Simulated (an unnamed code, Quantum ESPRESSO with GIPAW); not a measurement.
# RbHO: reducing one 87Rb shielding tensor by hand

A GIPAW calculation (PBE, plane-wave PAW, Quantum ESPRESSO with GIPAW in a patched development version; no macroscopic shape term) gives this shielding tensor, in ppm and Cartesian axes, for one Rb site of RbHO (atom 1; RbO6; site symmetry m):

```
   3025.35        0.00       -1.03
      0.00     3002.81        0.00
      1.87        0.00     2976.43
```

The cell is the P2_1/m form of a database entry, atoms relaxed, static and at 0 K.

**Task.** Find the isotropic shielding, the principal values, span and skew, and the reduced anisotropy and asymmetry.

1. The isotropic value is a third of the trace: (3025.35 + 3002.81 + 2976.43) / 3 = 3001.5 ppm.

2. Line positions depend to first order on the symmetric part alone, (σ + σᵀ)/2. The antisymmetric part, at most 1.5 ppm here, drops out. Less the isotropic value, the symmetric part is

```
     23.82        0.00        0.42
      0.00        1.28        0.00
      0.42        0.00      -25.10
```

3. For this traceless matrix D, let p = tr(D²)/6 = 199.9 and q = det(D)/2 = -382.8. With φ = arccos(q / p^(3/2)) / 3 = 32.59°, the eigenvalues are 2√p cos(φ + 120°·m): 23.8, 1.3 and -25.1. So σ11 = 2976.4, σ22 = 3002.8 and σ33 = 3025.4 ppm.

4. Span Ω = σ33 − σ11 = 48.9 ppm. Skew κ = 3(σ_iso − σ22)/Ω = -0.08.

5. In the Haeberlen order, zz is the value farthest from σ_iso (2976.4), yy the nearest (3002.8). The reduced anisotropy is σ_zz − σ_iso = -25.1 ppm and η = (σ_yy − σ_xx)/(σ_zz − σ_iso) = 0.90.

6. From the shielding alone, a static powder pattern of a rigid site is 48.9 ppm wide, with its peak 22.5 ppm from the most shielded edge; the quadrupolar coupling of this nucleus reshapes it and can swamp it.

Wall times in the study that this comes from, which may hold more runs than are used here (PBE, RbHO, 6 atoms, k-mesh 4×4×3, cutoff 55 Ry), all on 2 MPI ranks of Arm Neoverse V2, shared host:

| program | run | wall time |
| --- | --- | --- |
| Quantum ESPRESSO's pw.x | SCF | 82 s |
| Quantum ESPRESSO's gipaw.x | NMR shieldings | 6.2 min |

Each time is that of one step. Some steps read the files of earlier runs, which need not all be listed here.

[Banner, clock, file and message-heading lines were taken out of the pw.x and gipaw.x logs.]

[Logs are printed without paths, hosts, clocks, repeated set-up lines and the standing remarks that a program may print on its own settings, such as how far it seeks lower states.]

[Hosts, paths, dates, database ids (printed as entryN), source tags and the programs' standing remarks are cut or masked in the printed files.]

[This study's Quantum ESPRESSO runs used a patched development version (8.0dev).]
